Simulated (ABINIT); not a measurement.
# Zero-point renormalisation of the gap of SiC (scaled on purpose to 0.92 of the tabulated volume) by perturbation theory, part 2 of 3

How far do phonons shift the band edges of SiC (scaled on purpose to 0.92 of the tabulated volume), and how fast does the sum over wavevectors converge?

ABINIT 10.8.3; DFT PBE, scalar-relativistic, plane waves, PseudoDojo norm-conserving pseudopotentials.

So far. Step 3 (Phonons and first-order potentials): The ε∞ is isotropic, 6.87. Step 6 (Self-energy, k-mesh 8×8×8, fine mesh 8×8×8): On the mass shell the zero-point shift moves by +81 meV from the mesh before.

**7. Self-energy, k-mesh 16×16×16, fine mesh 16×16×16**

A denser mesh for the sum, with the potentials interpolated from the coarse one.

The input, eph_q16.abi:

```
# electron-phonon self-energy
optdriver 7
eph_task 4
getddb_filepath "merged_DDB"
getdvdb_filepath "merged_DVDB"
getwfk_filepath "nscf16_14o_WFK"
getpot_filepath "gso_POT"
ddb_ngqpt 4 4 4
eph_ngqpt_fine 16 16 16
eph_stern 1
eph_intmeth 1
zcut 0.01 eV
tmesh 0.0 100.0 9
gw_qprange 0
symsigma 1
eph_frohl_ntheta 12
nfreqsp 241
freqspmax 2.4 eV
prtphdos 0
mixprec 1
boxcutmin 1.1
tolwfr 1.0d-14

# basis, mesh and filling
ecut 41.0
ngkpt 16 16 16
nshiftk 1
shiftk 0.0 0.0 0.0
istwfk *1
occopt 1
nband 14
nstep 100
diemac 9.0
prtebands 0
prtgsr 0

# cell and atoms
acell 3*1.0 Angstrom
rprim 
    -2.119271052 0.0 2.119271052
    0.0 2.119271052 2.119271052
    -2.119271052 2.119271052 0.0
ntypat 2
znucl 14 6
natom 2
typat 1 2
xred 
    0.0 0.0 0.0
    0.25 0.25 0.25
pp_dirpath "./pseudo"
pseudos "Si.upf, C.upf"
```

On the command line:

```
$ OMP_NUM_THREADS=1 mpirun -n 5 abinit eph_q16.abi > eph_q16.log
```

Numbers of over 12 decimals in the logs are rounded to 6 here.

What it wrote:

```text
- input  file    -> eph_q16.abi
- output file    -> eph_q16.abo
- root for input  files -> eph_q16i
- root for output files -> eph_q16o

 Symmetries : space group F-4 3 m (#216); Bravais cF (face-center cubic)
================================================================================
 Values of the parameters that define the memory need of the present run
     intxc =       0    ionmov =       0      iscf =       7    lmnmax =       6
     lnmax =       6     mgfft =      18  mpssoang =       3    mqgrid =    3001
[...]
tolwfr      1.00000000E-14
            tmesh      0.00000000E+00  1.00000000E+02  9.00000000E+00
            typat      1  2
           xangst      0.0000000000E+00  0.0000000000E+00  0.0000000000E+00
[...]
xcart      0.0000000000E+00  0.0000000000E+00  0.0000000000E+00
                      -2.0024209374E+00  2.0024209374E+00  2.0024209374E+00
             xred      0.0000000000E+00  0.0000000000E+00  0.0000000000E+00
                       2.5000000000E-01  2.5000000000E-01  2.5000000000E-01
             zcut      3.67493222E-04 Hartree
            znucl       14.00000    6.00000

================================================================================
```

The job ended after 58 s (5 MPI ranks of Intel Xeon at 2.80GHz (Skylake/Cascade Lake), shared host; peak memory 0.14 GiB; 3.5 min of CPU time).

Bands 1 to 4 are filled; E_QP and Z are left blank where the level sits near a pole and the linearised equation fails. Self energy, by row:

```
T (K)   k1   k2  k3  band  E_KS (eV)  E_QP (eV)  E_QP - E_KS (eV)  Re Sigma(E_KS) (eV)  Im Sigma(E_KS) (eV)      Z  Fan-Migdal (eV)  Debye-Waller (eV)
    0    0    0   0     2      7.684      7.781             0.097                0.118               -0.002  0.817            -1.28              1.398
    0    0    0   0     3      7.684      7.781             0.097                0.118               -0.002  0.817            -1.28              1.398
    0    0    0   0     4      7.684      7.781             0.097                0.118               -0.002  0.817            -1.28              1.398
    0    0    0   0     5      14.89          -                 -               -0.157               -0.054      -           -0.399              0.242
  300    0    0   0     2      7.684      7.799             0.115                0.138               -0.006  0.837           -1.746              1.884
  300    0    0   0     3      7.684      7.799             0.115                0.138               -0.006  0.837           -1.746              1.884
  300    0    0   0     4      7.684      7.799             0.115                0.138               -0.006  0.837           -1.746              1.884
  300    0    0   0     5      14.89          -                 -                 -0.2               -0.075      -           -0.526              0.325
  600    0    0   0     2      7.684       7.83             0.147                0.186               -0.013  0.788           -2.722              2.908
  600    0    0   0     3      7.684       7.83             0.147                0.186               -0.013  0.788           -2.722              2.908
  600    0    0   0     4      7.684       7.83             0.147                0.186               -0.013  0.788           -2.722              2.908
  600    0    0   0     5      14.89          -                 -               -0.293               -0.125      -           -0.793              0.501
    0  0.5  0.5   0     3      4.329      4.343             0.014                0.024               -0.052  0.587           -0.838              0.862
    0  0.5  0.5   0     4      4.329      4.343             0.014                0.024               -0.052  0.587           -0.838              0.862
    0  0.5  0.5   0     5      8.966      8.909            -0.057               -0.061               -0.001  0.943           -0.131               0.07
  300  0.5  0.5   0     3      4.329      4.344             0.015                0.025               -0.061  0.596           -1.139              1.165
  300  0.5  0.5   0     4      4.329      4.344             0.015                0.025               -0.061  0.596           -1.139              1.165
  300  0.5  0.5   0     5      8.966      8.904            -0.063               -0.067               -0.001  0.933           -0.171              0.104
  600  0.5  0.5   0     3      4.329      4.345             0.016                0.028               -0.086  0.571           -1.773              1.801
  600  0.5  0.5   0     4      4.329      4.345             0.016                0.028               -0.086  0.571           -1.773              1.801
  600  0.5  0.5   0     5      8.966      8.887            -0.079               -0.088               -0.001  0.899            -0.26              0.172
```

Non-adiabatic Allen-Heine-Cardona theory, fixed cell. The shift of the fundamental gap, on the mass shell by temperature:

```
temperature (K)  shift of the fundamental gap, on the mass shell (meV)
              0                                                   -179
            100                                                   -181
            200                                                   -190
            300                                                   -205
            400                                                   -225
            500                                                   -248
            600                                                   -274
            700                                                   -302
            800                                                   -329
```

On the mass shell the zero-point shift moves by +21 meV from the mesh before.

**8. Bands for the sum, k-mesh 24×24×24**

The geometry of step 4 again, with the k-mesh changed.

The input, nscf24_14.abi:

```
# bands on the mesh of the sum
iscf -2
getden_filepath "gso_DEN"
tolwfr 1.0d-16
nbdbuf 4
prtwf 1

# basis, mesh and filling
ecut 41.0
ngkpt 24 24 24
nshiftk 1
shiftk 0.0 0.0 0.0
istwfk *1
occopt 1
nband 18
nstep 100
diemac 9.0
prtebands 0
prtgsr 0

# cell and atoms
acell 3*1.0 Angstrom
rprim 
    -2.119271052 0.0 2.119271052
    0.0 2.119271052 2.119271052
    -2.119271052 2.119271052 0.0
ntypat 2
znucl 14 6
natom 2
typat 1 2
xred 
    0.0 0.0 0.0
    0.25 0.25 0.25
pp_dirpath "./pseudo"
pseudos "Si.upf, C.upf"
```

The mesh is denser.

On the command line:

```
$ OMP_NUM_THREADS=1 mpirun -n 5 abinit nscf24_14.abi > nscf24_14.log
```

What it wrote:

```text
- input  file    -> nscf24_14.abi
- output file    -> nscf24_14.abo
- root for input  files -> nscf24_14i
- root for output files -> nscf24_14o

 Symmetries : space group F-4 3 m (#216); Bravais cF (face-center cubic)
================================================================================
 Values of the parameters that define the memory need of the present run
     intxc =       0    ionmov =       0      iscf =      -2    lmnmax =       6
     lnmax =       6     mgfft =      36  mpssoang =       3    mqgrid =    3001
[...]
[...]
                       outvars : Printing only first  50 k-points.
           xangst      0.0000000000E+00  0.0000000000E+00  0.0000000000E+00
[...]
xcart      0.0000000000E+00  0.0000000000E+00  0.0000000000E+00
                      -2.0024209374E+00  2.0024209374E+00  2.0024209374E+00
             xred      0.0000000000E+00  0.0000000000E+00  0.0000000000E+00
                       2.5000000000E-01  2.5000000000E-01  2.5000000000E-01
            znucl       14.00000    6.00000

================================================================================
```

Run time: 2.8 min. Hardware: 5 MPI ranks; peak memory 0.11 GiB; 12 min of CPU time.

**9. Self-energy, k-mesh 24×24×24, fine mesh 24×24×24**

A denser mesh for the sum, with the potentials interpolated from the coarse one.

eph_q24.abi, as its differences from eph_q16.abi of step 7:

```diff
@@ -5,6 +5,6 @@
 getdvdb_filepath "merged_DVDB"
-getwfk_filepath "nscf16_14o_WFK"
+getwfk_filepath "nscf24_14o_WFK"
 getpot_filepath "gso_POT"
 ddb_ngqpt 4 4 4
-eph_ngqpt_fine 16 16 16
+eph_ngqpt_fine 24 24 24
 eph_stern 1
@@ -25,3 +25,3 @@
 ecut 41.0
-ngkpt 16 16 16
+ngkpt 24 24 24
 nshiftk 1
```

On the command line:

```
$ OMP_NUM_THREADS=1 mpirun -n 5 abinit eph_q24.abi > eph_q24.log
```

What it wrote:

```text
- input  file    -> eph_q24.abi
- output file    -> eph_q24.abo
- root for input  files -> eph_q24i
- root for output files -> eph_q24o

 Symmetries : space group F-4 3 m (#216); Bravais cF (face-center cubic)
================================================================================
 Values of the parameters that define the memory need of the present run
     intxc =       0    ionmov =       0      iscf =       7    lmnmax =       6
     lnmax =       6     mgfft =      18  mpssoang =       3    mqgrid =    3001
[...]
tolwfr      1.00000000E-14
            tmesh      0.00000000E+00  1.00000000E+02  9.00000000E+00
            typat      1  2
           xangst      0.0000000000E+00  0.0000000000E+00  0.0000000000E+00
[...]
xcart      0.0000000000E+00  0.0000000000E+00  0.0000000000E+00
                      -2.0024209374E+00  2.0024209374E+00  2.0024209374E+00
             xred      0.0000000000E+00  0.0000000000E+00  0.0000000000E+00
                       2.5000000000E-01  2.5000000000E-01  2.5000000000E-01
             zcut      3.67493222E-04 Hartree
            znucl       14.00000    6.00000

================================================================================
```

Elapsed: 97 s, on 5 MPI ranks; peak memory 0.24 GiB; 8 min of CPU time.

Bands 1 to 4 are filled; E_QP and Z are left blank where the level sits near a pole and the linearised equation fails. Self energy, by row:

```
T (K)   k1   k2  k3  band  E_KS (eV)  E_QP (eV)  E_QP - E_KS (eV)  Re Sigma(E_KS) (eV)  Im Sigma(E_KS) (eV)      Z  Fan-Migdal (eV)  Debye-Waller (eV)
    0    0    0   0     2      7.684      7.778             0.094                0.118               -0.003  0.797           -1.282                1.4
    0    0    0   0     3      7.684      7.778             0.094                0.118               -0.003  0.797           -1.282                1.4
    0    0    0   0     4      7.684      7.778             0.094                0.118               -0.003  0.797           -1.282                1.4
    0    0    0   0     5      14.89      14.75            -0.141               -0.173               -0.059  0.818           -0.415              0.243
  300    0    0   0     2      7.684       7.79             0.106                0.139               -0.007  0.763           -1.766              1.905
  300    0    0   0     3      7.684       7.79             0.106                0.139               -0.007  0.763           -1.766              1.905
  300    0    0   0     4      7.684       7.79             0.106                0.139               -0.007  0.763           -1.766              1.905
  300    0    0   0     5      14.89      14.78            -0.118               -0.207               -0.078  0.572           -0.536              0.329
  600    0    0   0     2      7.684      7.814              0.13                 0.19               -0.019  0.687           -2.759              2.949
  600    0    0   0     3      7.684      7.814              0.13                 0.19               -0.019  0.687           -2.759              2.949
  600    0    0   0     4      7.684      7.814              0.13                 0.19               -0.019  0.687           -2.759              2.949
  600    0    0   0     5      14.89          -                 -                -0.29               -0.123      -           -0.798              0.508
    0  0.5  0.5   0     3      4.329          -                 -                0.052               -0.074      -           -0.811              0.863
    0  0.5  0.5   0     4      4.329          -                 -                0.052               -0.074      -           -0.811              0.863
    0  0.5  0.5   0     5      8.966      8.912            -0.054               -0.059               -0.001  0.929           -0.129               0.07
  300  0.5  0.5   0     3      4.329          -                 -                0.055               -0.089      -           -1.122              1.177
  300  0.5  0.5   0     4      4.329          -                 -                0.055               -0.089      -           -1.122              1.177
  300  0.5  0.5   0     5      8.966      8.906             -0.06               -0.066               -0.001  0.908           -0.171              0.105
  600  0.5  0.5   0     3      4.329          -                 -                0.061               -0.127      -           -1.765              1.826
  600  0.5  0.5   0     4      4.329          -                 -                0.061               -0.127      -           -1.765              1.826
  600  0.5  0.5   0     5      8.966      8.895            -0.072               -0.092               -0.005  0.778           -0.267              0.174
```

Non-adiabatic Allen-Heine-Cardona theory, fixed cell. Table of shift of the fundamental gap, on the mass shell by temperature:

```
temperature (K)  shift of the fundamental gap, on the mass shell (meV)
              0                                                   -177
            100                                                   -178
            200                                                   -188
            300                                                   -205
            400                                                   -227
            500                                                   -253
            600                                                   -282
            700                                                   -313
            800                                                   -345
```

On the mass shell the zero-point shift moves by +2 meV from the mesh before.

**10. Self-energy on 24×24×24, no Fröhlich term, k-mesh 24×24×24, fine mesh 24×24×24**

eph_q24-nofrohl.abi, as its differences from eph_q24.abi of step 9:

```diff
@@ -15,3 +15,3 @@
 symsigma 1
-eph_frohl_ntheta 12
+eph_frohl_ntheta 0
 nfreqsp 241
```

On the command line:

```
$ OMP_NUM_THREADS=1 mpirun -n 5 abinit eph_q24-nofrohl.abi > eph_q24-nofrohl.log
```

What it wrote:

```text
- input  file    -> eph_q24-nofrohl.abi
- output file    -> eph_q24-nofrohl.abo
- root for input  files -> eph_q24-nofrohli
- root for output files -> eph_q24-nofrohlo

 Symmetries : space group F-4 3 m (#216); Bravais cF (face-center cubic)
================================================================================
 Values of the parameters that define the memory need of the present run
     intxc =       0    ionmov =       0      iscf =       7    lmnmax =       6
     lnmax =       6     mgfft =      18  mpssoang =       3    mqgrid =    3001
[...]
tolwfr      1.00000000E-14
            tmesh      0.00000000E+00  1.00000000E+02  9.00000000E+00
            typat      1  2
           xangst      0.0000000000E+00  0.0000000000E+00  0.0000000000E+00
[...]
xcart      0.0000000000E+00  0.0000000000E+00  0.0000000000E+00
                      -2.0024209374E+00  2.0024209374E+00  2.0024209374E+00
             xred      0.0000000000E+00  0.0000000000E+00  0.0000000000E+00
                       2.5000000000E-01  2.5000000000E-01  2.5000000000E-01
             zcut      3.67493222E-04 Hartree
            znucl       14.00000    6.00000

================================================================================
```

Run time: 74 s. Hardware: 5 MPI ranks; peak memory 0.24 GiB; 6.1 min of CPU time.

Numbers from this step:

```
zero-point shift, linearised       : -127 meV
zero-point shift on the mass shell : -151 meV
valence shift                      : 105 meV, on the mass shell, 0 K
conduction shift                   : -46 meV, on the mass shell, 0 K
gap shift at 300 K                 : -179 meV
```

[end of part 2 of 3]

[Launcher and loader lines and one remark on files are left out of these logs.]

[Logs are printed without paths, hosts, clocks, repeated set-up lines and the standing remarks that a program may print on its own settings, such as how far it seeks lower states.]

[Hosts, paths, dates, database ids (printed as entryN), source tags and the programs' standing remarks are cut or masked in the printed files.]
